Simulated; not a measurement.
## Ca_Ga in GaN (P6_3mc), charge +1

One charge state (+1) of a substitutional impurity in GaN (P6_3mc), run in a cell of 72 host atoms with 1 Ga taken out and 1 Ca put in.

Method: plane-wave PAW DFT, r2SCAN; relaxation and single points of a defect supercell at fixed charge in a uniform background.

## (1) The structure

The cell holds 72 atoms: 35 Ga, 36 N and 1 Ca. Its edges and angles: a = 9.550 Å, b = 9.550 Å, c = 10.368 Å, α = 90.0°, β = 90.0°, γ = 120.0°. It derives from GaN (space group P6_3mc). Nearest the centre at fractional (0.444, 0.556, 0.500): Ca34 at 0.00 Å, N11 at 1.95 Å, N43 at 1.95 Å, N35 at 1.95 Å, N40 at 1.95 Å, Ga9 at 3.18 Å, Ga13 at 3.18 Å, Ga41 at 3.18 Å. The cell carries charge +1.

Structure file:

```xyz
72
Lattice="9.5498 0.0000 0.0000 -4.7749 8.2704 0.0000 0.0000 0.0000 10.3677" Properties=species:S:1:pos:R:3 pbc="T T T"
Ga    1.5916    0.9189    2.5873
Ga    0.0000    1.8379    5.1792
N     1.5916    0.9189    4.5405
N     0.0000    1.8379    1.9486
Ga    1.5916    0.9189    7.7711
Ga    0.0000    1.8379   10.3630
N     1.5916    0.9189    9.7243
N     0.0000    1.8379    7.1324
Ga    0.0000    3.6757    2.5873
Ga   -1.5916    4.5947    5.1792
N     0.0000    3.6757    4.5405
N    -1.5916    4.5947    1.9486
Ga    0.0000    3.6757    7.7711
Ga   -1.5916    4.5947   10.3630
N     0.0000    3.6757    9.7243
N    -1.5916    4.5947    7.1324
Ga   -1.5916    6.4325    2.5873
Ga   -3.1833    7.3515    5.1792
N    -1.5916    6.4325    4.5405
N    -3.1833    7.3515    1.9486
Ga   -1.5916    6.4325    7.7711
Ga   -3.1833    7.3515   10.3630
N    -1.5916    6.4325    9.7243
N    -3.1833    7.3515    7.1324
Ga    4.7749    0.9189    2.5873
Ga    3.1833    1.8379    5.1792
N     4.7749    0.9189    4.5405
N     3.1833    1.8379    1.9486
Ga    4.7749    0.9189    7.7711
Ga    3.1833    1.8379   10.3630
N     4.7749    0.9189    9.7243
N     3.1833    1.8379    7.1324
Ga    3.1833    3.6757    2.5873
Ca    1.5916    4.5947    5.1792
N     3.1833    3.6757    4.5405
N     1.5916    4.5947    1.9486
Ga    3.1833    3.6757    7.7711
Ga    1.5916    4.5947   10.3630
N     3.1833    3.6757    9.7243
N     1.5916    4.5947    7.1324
Ga    1.5916    6.4325    2.5873
Ga    0.0000    7.3515    5.1792
N     1.5916    6.4325    4.5405
N     0.0000    7.3515    1.9486
Ga    1.5916    6.4325    7.7711
Ga    0.0000    7.3515   10.3630
N     1.5916    6.4325    9.7243
N     0.0000    7.3515    7.1324
Ga    7.9582    0.9189    2.5873
Ga    6.3665    1.8379    5.1792
N     7.9582    0.9189    4.5405
N     6.3665    1.8379    1.9486
Ga    7.9582    0.9189    7.7711
Ga    6.3665    1.8379   10.3630
N     7.9582    0.9189    9.7243
N     6.3665    1.8379    7.1324
Ga    6.3665    3.6757    2.5873
Ga    4.7749    4.5947    5.1792
N     6.3665    3.6757    4.5405
N     4.7749    4.5947    1.9486
Ga    6.3665    3.6757    7.7711
Ga    4.7749    4.5947   10.3630
N     6.3665    3.6757    9.7243
N     4.7749    4.5947    7.1324
Ga    4.7749    6.4325    2.5873
Ga    3.1833    7.3515    5.1792
N     4.7749    6.4325    4.5405
N     3.1833    7.3515    1.9486
Ga    4.7749    6.4325    7.7711
Ga    3.1833    7.3515   10.3630
N     4.7749    6.4325    9.7243
N     3.1833    7.3515    7.1324
```

Screening for the image-charge correction: ε∞ = (5.83, 5.83, 6.02), ε0 = (10.10, 10.10, 11.19), computed on the host (DFPT, PBEsol, on the r2SCAN cell), and a cell off the functional's own equilibrium shifts the ionic part.

The cell's shortest repeat is 9.5 Å.

The total moment is held at 2 μB.

## (2) Relaxation, r2SCAN

Each atom starts 0.05 Å or so off its site in a random direction: a symmetric start keeps its symmetry, and would miss off-centre moves and Jahn–Teller distortions. Forces are taken at one point at (¼, ¼, ¼). The cell holds 1 electron fewer than the neutral one, with a uniform background that keeps it neutral on the whole. The moment is locked at 2 μB to get this spin state; other moments, where tried, are runs of their own.

The input, qp1_M2.relax/input.yaml:

```yaml
crystal:
  lattice:
    - [9.54981763, 0.0, 0.0]
    - [-4.77490882, 8.27038467, 0.0]
    - [0.0, 0.0, 10.36766323]
  atoms:
    - { symbol: Ga, position: [0.22222222, 0.11111111, 0.24955312] }
    - { symbol: Ga, position: [0.11111111, 0.22222222, 0.49955312] }
    - { symbol: "N", position: [0.22222222, 0.11111111, 0.43794688] }
    - { symbol: "N", position: [0.11111111, 0.22222222, 0.18794688] }
    - { symbol: Ga, position: [0.22222222, 0.11111111, 0.74955312] }
    - { symbol: Ga, position: [0.11111111, 0.22222222, 0.99955312] }
    - { symbol: "N", position: [0.22222222, 0.11111111, 0.93794688] }
    - { symbol: "N", position: [0.11111111, 0.22222222, 0.68794688] }
    - { symbol: Ga, position: [0.22222222, 0.44444444, 0.24955312] }
    - { symbol: Ga, position: [0.11111111, 0.55555556, 0.49955312] }
    - { symbol: "N", position: [0.22222222, 0.44444444, 0.43794688] }
    - { symbol: "N", position: [0.11111111, 0.55555556, 0.18794688] }
    - { symbol: Ga, position: [0.22222222, 0.44444444, 0.74955312] }
    - { symbol: Ga, position: [0.11111111, 0.55555556, 0.99955312] }
    - { symbol: "N", position: [0.22222222, 0.44444444, 0.93794688] }
    - { symbol: "N", position: [0.11111111, 0.55555556, 0.68794688] }
    - { symbol: Ga, position: [0.22222222, 0.77777778, 0.24955312] }
    - { symbol: Ga, position: [0.11111111, 0.88888889, 0.49955312] }
    - { symbol: "N", position: [0.22222222, 0.77777778, 0.43794688] }
    - { symbol: "N", position: [0.11111111, 0.88888889, 0.18794688] }
    - { symbol: Ga, position: [0.22222222, 0.77777778, 0.74955312] }
    - { symbol: Ga, position: [0.11111111, 0.88888889, 0.99955312] }
    - { symbol: "N", position: [0.22222222, 0.77777778, 0.93794688] }
    - { symbol: "N", position: [0.11111111, 0.88888889, 0.68794688] }
    - { symbol: Ga, position: [0.55555556, 0.11111111, 0.24955312] }
    - { symbol: Ga, position: [0.44444444, 0.22222222, 0.49955312] }
    - { symbol: "N", position: [0.55555556, 0.11111111, 0.43794688] }
    - { symbol: "N", position: [0.44444444, 0.22222222, 0.18794688] }
    - { symbol: Ga, position: [0.55555556, 0.11111111, 0.74955312] }
    - { symbol: Ga, position: [0.44444444, 0.22222222, 0.99955312] }
    - { symbol: "N", position: [0.55555556, 0.11111111, 0.93794688] }
    - { symbol: "N", position: [0.44444444, 0.22222222, 0.68794688] }
    - { symbol: Ga, position: [0.55555556, 0.44444444, 0.24955312] }
    - { symbol: Ca, position: [0.44444444, 0.55555556, 0.49955312] }
    - { symbol: "N", position: [0.55555556, 0.44444444, 0.43794688] }
    - { symbol: "N", position: [0.44444444, 0.55555556, 0.18794688] }
    - { symbol: Ga, position: [0.55555556, 0.44444444, 0.74955312] }
    - { symbol: Ga, position: [0.44444444, 0.55555556, 0.99955312] }
    - { symbol: "N", position: [0.55555556, 0.44444444, 0.93794688] }
    - { symbol: "N", position: [0.44444444, 0.55555556, 0.68794688] }
    - { symbol: Ga, position: [0.55555556, 0.77777778, 0.24955312] }
    - { symbol: Ga, position: [0.44444444, 0.88888889, 0.49955312] }
    - { symbol: "N", position: [0.55555556, 0.77777778, 0.43794688] }
    - { symbol: "N", position: [0.44444444, 0.88888889, 0.18794688] }
    - { symbol: Ga, position: [0.55555556, 0.77777778, 0.74955312] }
    - { symbol: Ga, position: [0.44444444, 0.88888889, 0.99955312] }
    - { symbol: "N", position: [0.55555556, 0.77777778, 0.93794688] }
    - { symbol: "N", position: [0.44444444, 0.88888889, 0.68794688] }
    - { symbol: Ga, position: [0.88888889, 0.11111111, 0.24955312] }
    - { symbol: Ga, position: [0.77777778, 0.22222222, 0.49955312] }
    - { symbol: "N", position: [0.88888889, 0.11111111, 0.43794688] }
    - { symbol: "N", position: [0.77777778, 0.22222222, 0.18794688] }
    - { symbol: Ga, position: [0.88888889, 0.11111111, 0.74955312] }
    - { symbol: Ga, position: [0.77777778, 0.22222222, 0.99955312] }
    - { symbol: "N", position: [0.88888889, 0.11111111, 0.93794688] }
    - { symbol: "N", position: [0.77777778, 0.22222222, 0.68794688] }
    - { symbol: Ga, position: [0.88888889, 0.44444444, 0.24955312] }
    - { symbol: Ga, position: [0.77777778, 0.55555556, 0.49955312] }
    - { symbol: "N", position: [0.88888889, 0.44444444, 0.43794688] }
    - { symbol: "N", position: [0.77777778, 0.55555556, 0.18794688] }
    - { symbol: Ga, position: [0.88888889, 0.44444444, 0.74955312] }
    - { symbol: Ga, position: [0.77777778, 0.55555556, 0.99955312] }
    - { symbol: "N", position: [0.88888889, 0.44444444, 0.93794688] }
    - { symbol: "N", position: [0.77777778, 0.55555556, 0.68794688] }
    - { symbol: Ga, position: [0.88888889, 0.77777778, 0.24955312] }
    - { symbol: Ga, position: [0.77777778, 0.88888889, 0.49955312] }
    - { symbol: "N", position: [0.88888889, 0.77777778, 0.43794688] }
    - { symbol: "N", position: [0.77777778, 0.88888889, 0.18794688] }
    - { symbol: Ga, position: [0.88888889, 0.77777778, 0.74955312] }
    - { symbol: Ga, position: [0.77777778, 0.88888889, 0.99955312] }
    - { symbol: "N", position: [0.88888889, 0.77777778, 0.93794688] }
    - { symbol: "N", position: [0.77777778, 0.88888889, 0.68794688] }
  host:
    repeats: [3, 3, 2]
    atoms:
      - { symbol: Ga, position: [0.66666667, 0.33333333, 0.49910624] }
      - { symbol: Ga, position: [0.33333333, 0.66666667, 0.99910624] }
      - { symbol: "N", position: [0.66666667, 0.33333333, 0.87589376] }
      - { symbol: "N", position: [0.33333333, 0.66666667, 0.37589376] }
total_charge: 1
basis:
  ecutwfc: 500
  xc_grid: 2
hamiltonian:
  xc: r2scan
  pseudopotentials: { kind: paw, paw: { folder: soft_1 } }
kpoints:
  mp_grid: { grid: [1, 1, 1], shift: [0.25, 0.25, 0.25] }
magnetization:
  spin_polarized: true
  initial_magnetization: 2
  spin_locking: { lock_magnetization: hard }
scf:
  occupations: { method: fixed }
  max_iter: 60
output:
  forces: true
  charged_corrections:
    epsilon: [5.83, 5.83, 6.02]
    static_epsilon: [10.1, 10.1, 11.19]
    defect_position: [0.444444, 0.555556, 0.499553]
relax:
  f_tol: 0.02
  max_steps: 80
  random_displacement: { amplitude: 0.05, seed: 5600 }
checkpoint:
  write: "../qp1_M2.relax.run"
  compress: false
  write_wavefunctions: true
  write_every: 100000
```

Started as:

```console
$ dft run input.yaml --threads 4 --pin off --max-ram 15073MiB --backend cpu --events-out ev --progress --plain --runs-dir out
```

Numbers of over 12 decimals in the logs are rounded to 6 here.

What it wrote:

```text
[... repeated set-up lines and file paths are left out, and long positions are rounded to six places ...]
Warning: This run holds its total moment fixed (magnetization.spin_locking.lock_magnetization: hard) and mixes its density by anderson or broyden (scf.mixing.algorithm, typed or taken by auto). [...]
Engine: dft, aarch64-unknown-linux-gnu
Pseudopotentials: kind: paw
Pseudopotential: Ga, paw, valence charge 13, recommended cutoff 500 eV (meta_gga), soft_1/Ga.paw
Pseudopotential: N, paw, valence charge 5, recommended cutoff 500 eV (meta_gga), soft_1/N.paw
Pseudopotential: Ca, paw, valence charge 10, recommended cutoff 500 eV (meta_gga), soft_1/Ca.paw
Functional definition: r2SCAN
  parameter k0 = 0.174
  parameter k1 = 0.065
  parameter a1 = 4.9479
  exchange = r2scan_x(k0 = k0, k1 = k1, a1 = a1)
  correlation = r2scan_c
Crystal: 72 atoms, lattice volume = 818.845 Å³
Basis set: ecut = 500 eV, 20899 PW (Γ), exchange–correlation on 144×144×160 points (8 copies of the dense FFT grid, shifted against one another)
Bands: 395, of which v1, the nominal top of the filled ones, is band 322 counted from 1 (321 counted from 0)
Symmetry: 1 space group operations
k-points: 1
Non-local potential: Ga, projectors of the file, l = 0: 2, l = 1: 2, l = 2: 3, l = 3: 1
Non-local potential: N, projectors of the file, l = 0: 2, l = 1: 2, l = 2: 1
Non-local potential: Ca, projectors of the file, l = 0: 3, l = 1: 2, l = 2: 2
PAW form: soft (Blöchl's): semilocal exchange-correlation on the pseudo side does not see the compensation charge
PAW frozen core: Ga, regenerated for the run's functional (the file was generated under x = pbe(κ = 0.804, μ = 0.219515), c = pbe(β = 0.066725))
PAW frozen core: N, regenerated for the run's functional (the file was generated under x = pbe(κ = 0.804, μ = 0.219515), c = pbe(β = 0.066725))
PAW frozen core: Ca, regenerated for the run's functional (the file was generated under x = pbe(κ = 0.804, μ = 0.219515), c = pbe(β = 0.066725))
PAW one-centre angular grid: Ga, 590 points (default); XC on 160 Gauss nodes
PAW one-centre angular grid: N, 302 points (default); XC on 160 Gauss nodes
PAW one-centre angular grid: Ca, 302 points (default); XC on 160 Gauss nodes
Initial density: superposition of atomic densities (chi_scale 0.1, normalization cell, long waves kept (reshape's long-wave potential 0.17 eV rms))
Starting moments: Σ|m| = 2 μB on 72 of 72 sites
Initial wavefunctions: pseudopotential atomic-orbital guess
Functional: x = r2scan, c = r2scan; τ floored in thin density (d = 2e-4 eV/Å³)
SCF iter   1: F=—  HF=-148410.441170 eV  |F-HF|=—  |Δ(HF+E_count)|=         —  Δρ=6.07e-2 (↑5.95e-2 ↓6.07e-2)  dr2=1.11e2  dr2_τ=2.58e0  dr2_m=1.06e-1  M=2.000 μB ∫|m|=2.054 μB  β_m=1.20  ethr=3.10e-3  ⟨swp⟩=6.0  Hψ=2316  notcnv=0  defer=136
preconditioner: auto → Resta (q_TF=auto, 2.621 Å⁻¹)  ε∞=4.4  [insulator: Δε(μ)=0.188 eV  Ē_g=17.764 eV  n_scr=236 (ndim 8)  ℏωp=32.9 eV  f_vac=0.000  ε∞_Penn≈4.4]
spin=Collinear: Resta preconditioning applied to the charge; magnetization (m = ρ↑ − ρ↓) channel mixes plain (no charge-response kernel on spin).
SCF iter   2: F=—  HF=-148391.221876 eV  |F-HF|=—  |Δ(HF+E_count)|=    1.92e1  Δρ=3.89e-2 (↑3.89e-2 ↓3.79e-2)  dr2=4.28e1  dr2_τ=1.32e-1  dr2_m=6.84e-3  M=2.000 μB ∫|m|=2.369 μB  β_m=1.20  ethr=3.10e-3  ⟨swp⟩=2.0  Hψ=1510  notcnv=0  defer=141  κ⁻¹=1.0e0(r=1)
SCF iter   3: F=—  HF=-148386.273240 eV  |F-HF|=—  |Δ(HF+E_count)|=    4.95e0  Δρ=2.22e-2 (↑1.61e-2 ↓2.22e-2)  dr2=7.98e0  dr2_τ=9.65e-2  dr2_m=3.94e-1  M=2.000 μB ∫|m|=2.808 μB  β_m=1.20  ethr=3.10e-3  ⟨swp⟩=3.5  Hψ=1312  notcnv=0  defer=141  κ⁻¹=1.0e-1(r=2)
SCF iter   4: F=—  HF=-148386.118103 eV  |F-HF|=—  |Δ(HF+E_count)|=   1.55e-1  Δρ=1.45e-2 (↑1.30e-2 ↓1.45e-2)  dr2=4.45e0  dr2_τ=2.74e-2  dr2_m=3.16e-2  M=2.000 μB ∫|m|=2.555 μB  β_m=1.20  ethr=1.24e-3  ⟨swp⟩=2.0  Hψ=889  notcnv=0  defer=137  κ⁻¹=1.4e-2(r=3)
SCF iter   5: F=—  HF=-148385.940165 eV  |F-HF|=—  |Δ(HF+E_count)|=   1.78e-1  Δρ=9.09e-3 (↑5.30e-3 ↓9.09e-3)  dr2=1.55e0  dr2_τ=2.61e-2  dr2_m=1.09e-1  M=2.000 μB ∫|m|=2.389 μB  β_m=1.20  ethr=6.90e-4  ⟨swp⟩=2.5  Hψ=1272  notcnv=0  defer=141  κ⁻¹=3.7e-3(r=4)
SCF iter   6: F=—  HF=-148385.952743 eV  |F-HF|=—  |Δ(HF+E_count)|=   1.26e-2  Δρ=5.54e-3 (↑3.91e-3 ↓5.54e-3)  dr2=6.76e-1  dr2_τ=5.53e-3  dr2_m=2.05e-2  M=2.000 μB ∫|m|=2.376 μB  β_m=1.20  ethr=2.41e-4  ⟨swp⟩=2.5  Hψ=1306  notcnv=0  defer=142  κ⁻¹=2.1e-3(r=5)
SCF iter   7: F=—  HF=-148385.933684 eV  |F-HF|=—  |Δ(HF+E_count)|=   1.91e-2  Δρ=2.68e-3 (↑2.58e-3 ↓2.68e-3)  dr2=1.76e-1  dr2_τ=3.48e-3  dr2_m=9.82e-3  M=2.000 μB ∫|m|=2.365 μB  β_m=1.20  ethr=1.05e-4  ⟨swp⟩=2.0  Hψ=1405  notcnv=0  defer=141  κ⁻¹=1.8e-3(r=6)
SCF iter   8: F=—  HF=-148385.984295 eV  |F-HF|=—  |Δ(HF+E_count)|=   5.06e-2  Δρ=4.45e-3 (↑1.49e-3 ↓4.45e-3)  dr2=2.81e-1  dr2_τ=5.21e-3  dr2_m=3.51e-2  M=2.000 μB ∫|m|=2.380 μB  β_m=1.20  ethr=2.74e-5  ⟨swp⟩=2.5  Hψ=1404  notcnv=0  defer=142  κ⁻¹=3.6e-4(r=7)
SCF iter   9: F=—  HF=-148385.983149 eV  |F-HF|=—  |Δ(HF+E_count)|=   1.15e-3  Δρ=1.69e-3 (↑1.26e-3 ↓1.69e-3)  dr2=4.86e-2  dr2_τ=5.24e-4  dr2_m=2.71e-3  M=2.000 μB ∫|m|=2.373 μB  β_m=1.20  ethr=2.74e-5  ⟨swp⟩=2.5  Hψ=1305  notcnv=0  defer=142  κ⁻¹=1.4e-4(r=8)
[...]
relax step   8: F+E_penalty+E_count = -148390.24235157 eV  Δ(F+E_penalty+E_count) = -6.326e-4 eV  max|allowed force component| = 6.281e-3 eV/Å  Δτ_max = 0.0072 Å  (13 SCF iters, accepted)
NSCF: frozen V_eff on 1 k-points
the band table was solved once a step of the walk had ended and its energy, with any forces and stress, was formed, with the checks that follow a solve (2995 applications of the Hamiltonian). They found nothing against the state; [...]
iter 1 solved again at ethr=2.86e-12 eV; its pass at ethr=3.10e-3 eV (dr2=1.84e-8 eV) is discarded
SCF iter   1: F=—  HF=-148390.242352 eV  |F-HF|=—  |Δ(HF+E_count)|=         —  Δρ=1.13e-6 (↑7.74e-7 ↓1.13e-6)  dr2=1.84e-8  dr2_τ=2.90e-10  dr2_m=1.12e-9  M=2.000 μB ∫|m|=2.382 μB  β_m=1.20  ethr=2.86e-12  ⟨swp⟩=2.0  Hψ=2698  notcnv=0
SCF iter   2: F=-148390.242352 eV  HF=-148390.242352 eV  |F-HF|=9.92e-9  |Δ(HF+E_count)|=   1.26e-8  Δρ=7.75e-7 (↑6.43e-7 ↓7.75e-7)  dr2=1.17e-8  dr2_τ=9.47e-11  dr2_m=1.43e-10  M=2.000 μB ∫|m|=2.382 μB  ethr=2.86e-12  ⟨swp⟩=2.0  Hψ=1442  notcnv=0
SCF 9 converged in 2 iterations: F = -148390.242352 eV  dr2 = 1.17e-8
NSCF: frozen V_eff on 1 k-points
the band table was solved once a step of the walk had ended and its energy, with any forces and stress, was formed, with the checks that follow a solve (2225 applications of the Hamiltonian). They found nothing against the state; [...]
SCF converged after 2 iterations
Stability not checked: this state was not tested for a lower state beside it, because the mixer in use, unlike msr1, does not test its closes by its own steps (another_mixer; see scf.mixing.algorithm and scf.lower_state_search)
Magnetization: 2.0000 μB (323.0000 up, 321.0000 down)
Absolute magnetization: 2.3842 μB (∫|ρ↑−ρ↓|, with the PAW one-centre terms)
Spin contamination: 0.0130 ħ² per cell (⟨S²⟩ above its minimum at these occupations)
Per-site moments (μB) at R_I (Å): [(0.000124334, 0.799282), (0.00259422, 0.787274), (0.010039, 0.800832), [... 69 left out ...]
Free energy (F): -148390.242352 eV
Harris-Foulkes:  -148390.242352 eV  (|F-HF|=9.92e-9)
Internal energy: -148390.242352 eV  (E = F + TS)
E sigma→0 (E₀):  -148390.242352 eV
Fermi energy:    9.184679 (↑ 9.160602, ↓ 9.184679) eV
--- Per-component energies (eV) ---
  E_band       = -595.332745
  E_kinetic    = 8798.650771
  E_local      = -50699.907504  (includes V_loc(G=0)·N_el)
  E_nonlocal   = -1729.221821
  E_hartree    = 31912.119386
  E_xc         = -4236.011484
  E_vxc        = -5156.943585  (∫ρ·V_xc dr)
  E_paw        = -75950.174148  (= ΣΔE_a)
  E_vpaw       = -15914.491130  (= ΣTr[D̂ρ^β])
  E_aug_tail   = 0.000848  (compensation charges beyond the density's cutoff)
  E_vtau       = 282.341254  (kinetic-family band-sum trace: ∫τ·v_τ [+ j·A + Jᵃ·Aᵃ] dr)
  E_ewald      = -56461.556113
  E_core_change = -24.142285  (= ΣΔE_core)
  E_smearing   = -0.000000  (= −TS)
  E_closure    = -0.000000  (closes the sum)
  E_deformation_potential = 18.254552  (in the stress; not in F)
  Σ components = -148390.242352   (vs F -148390.242352, Δ=0.00e0)
--- Forces (eV/Å), atoms counted from 1 ---
  atom   1  Ga    -0.00036252     0.00068883    -0.00046513
  atom   2  Ga     0.00442882    -0.00284451     0.00521749
  [... 6 atoms left out ...]
  atom   9  Ga    -0.00256754     0.00065987    -0.00520327
  [... 1 atom left out ...]
  atom  11  N     -0.00135515     0.00006186    -0.00331239
  [... 1 atom left out ...]
  atom  13  Ga     0.00336093     0.00195680     0.00063635
  [... 19 atoms left out ...]
  atom  33  Ga     0.00096156    -0.00082704    -0.00060902
  atom  34  Ca     0.00139628     0.00017408     0.00171718
  atom  35  N      0.00231979    -0.00054069    -0.00125885
  [... 4 atoms left out ...]
  atom  40  N      0.00210775    -0.00033853    -0.00221008
  atom  41  Ga    -0.00194999     0.00150722    -0.00365262
  [... 1 atom left out ...]
  atom  43  N      0.00007560     0.00037983    -0.00215856
  [... 1 atom left out ...]
  atom  45  Ga     0.00063197    -0.00436479     0.00040900
  [... 27 atoms left out ...]
  max |Σ_I F_I| component: 8.71e-3 eV/Å
--- Charged-cell corrections in eV (Makov–Payne, q = +1.000 e, ε = [10.100, 10.100, 11.190]) ---
  F (periodic)     = -148390.242352  (uncorrected; the corrections below are reported, never added to it)
  E_corr1          = +0.209877  (monopole, q²α_M/2ε̄L, of the cell on which ε is isotropic)
  F Makov-Payne    = -148390.032475  (F + E_corr1; no measured alignment; for a localised charge, not one spread in a band: unchecked)
  no potential alignment in this run, which stands beside a crystal: run the host's input off dft write-host-input, and read the two finished runs by dft place-levels (neither reads a slab, a wire or a sheet, whose cell leaves a vacuum)
--- Band table (eV) ---
  k-point 0 ↑: bands = ["-30.4790", "-10.9919", "-10.9650", "-10.8954", [... 387 left out ...] "18.6072", "18.6769", "18.6912", "18.7756"]
  k-point 0 ↓: bands = ["-30.4060", "-10.8817", "-10.8736", "-10.8008", [... 387 left out ...] "18.6482", "18.7157", "18.7280", "18.8105"]
--- Relaxed structure (8 steps of the walk, 7 accepted, 0 SCFs on fresh bases) ---
  F+E_penalty+E_count = -148390.24235157 eV   max|allowed force component| = 6.281e-3 eV/Å
  atoms:
    - { symbol: Ga, position: [0.221378, 0.109974, 0.249303] }
    - { symbol: Ga, position: [0.106994, 0.217813, 0.501962] }
    [... 6 atoms left out ...]
    - { symbol: Ga, position: [0.214503, 0.440043, 0.244879] }
    [... 1 atom left out ...]
    - { symbol: N, position: [0.187809, 0.427980, 0.429292] }
    [... 1 atom left out ...]
    - { symbol: Ga, position: [0.219934, 0.442995, 0.754652] }
    [... 19 atoms left out ...]
    - { symbol: Ga, position: [0.558514, 0.440115, 0.244301] }
    - { symbol: Ca, position: [0.444951, 0.554967, 0.493485] }
    - { symbol: N, position: [0.572786, 0.426328, 0.429227] }
    [... 4 atoms left out ...]
    - { symbol: N, position: [0.443890, 0.554735, 0.709654] }
    - { symbol: Ga, position: [0.558156, 0.783209, 0.244152] }
    [... 1 atom left out ...]
    - { symbol: N, position: [0.571662, 0.812323, 0.428864] }
    [... 1 atom left out ...]
    - { symbol: Ga, position: [0.555649, 0.778568, 0.754648] }
    [... 27 atoms left out ...]
```

It took 11 min on 4 threads of Arm Neoverse V2, shared host; peak memory 4.9 GiB; 44 min of CPU time.

(Continued in part 2 of 2.)

[Logs are printed without paths, hosts, clocks, repeated set-up lines and the standing remarks that a program may print on its own settings, such as how far it seeks lower states.]

[Hosts, paths, dates, database ids (printed as entryN), source tags and the programs' standing remarks are cut or masked in the printed files.]

[A defect's name tells the site on which it was built; relaxed atoms can leave that site.]

[For some hosts the program warned that the k-mesh of the response run may be too coarse for force constants and the static dielectric constant; such warnings are not shown here.]
